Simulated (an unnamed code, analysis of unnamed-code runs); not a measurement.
# Calculated records

Some values are withheld and marked by numbers in brackets.

## Spin states of V_Ti in K2TiF6 (P-3m1)

The cell holds 53 atoms: 12 K, 5 Ti and 36 F. Cell: a = 9.876 Å, b = 9.876 Å, c = 9.207 Å, α = 90.0°, β = 90.0°, γ = 120.0°. It derives from K2TiF6 (space group P-3m1). Nearest the centre at fractional (0.333, 0.667, 0.500): F46 at 1.56 Å, F14 at 1.56 Å, F52 at 1.94 Å, F16 at 1.94 Å, F48 at 2.04 Å, F11 at 2.04 Å, K1 at 3.46 Å, K33 at 3.46 Å.

```yaml
method: plane-wave PAW DFT, r2SCAN; single point of a defect supercell from a chosen pattern of moments, total moment held; PAW set soft_1 (and 1 further level or step)
program: the unnamed code and analysis of the unnamed code runs 0.2.0
settings_of_one_run: cutoff 500 eV, 1×1×1 k-mesh, smearing width 0.01 eV, host energy dense -1162.48 eV/atom, host miss at planned k 0.0006507 eV/atom, planned k 1x1x1 Gamma-centred, pattern (1, 1, 1, 1), neighbours (45, 13, 51, 15), PAW set soft 1, cell from the host's, relaxed in a run of its own
cost: 8 runs, 11 min in all on 4 threads of Arm Neoverse V1, shared host (the runs of this entry)
notes: One k-point samples the zone, so gaps and level spacings can miss the band edges. The program’s warnings: locked moment state unchecked and stability check not made. Limits: sampling at the zone centre alone can move energies of charged and open-shell states by tenths of an eV or more in cells of this size; r2SCAN makes the gap too small and tends to spread out bound carriers; force components of up to 0.12 eV/Å remain in a run at the final settings.
lowest_total_moment_r2scan: [2]
next_total_moment_r2scan: [1]
```

**Question.** What are the withheld values?

[1] next total moment (r2SCAN) (K12Ti5F36 (V_Ti)): 4 μB, 0.001 eV higher. Under r2SCAN the 8 starts end in 3 distinct energies; a total of 2 μB lies lowest, 0.001 eV under 4 μB. A zero total with opposed moments is a broken-symmetry state, not a pure singlet.
[2] lowest total moment (r2SCAN) (K12Ti5F36 (V_Ti)): 2 μB. Under r2SCAN the 8 starts end in 3 distinct energies; a total of 2 μB lies lowest, 0.001 eV under 4 μB. A zero total with opposed moments is a broken-symmetry state, not a pure singlet.

[Logs are printed without paths, hosts, clocks, repeated set-up lines and the standing remarks that a program may print on its own settings, such as how far it seeks lower states.]

[Hosts, paths, dates, database ids (printed as entryN), source tags and the programs' standing remarks are cut or masked in the printed files.]
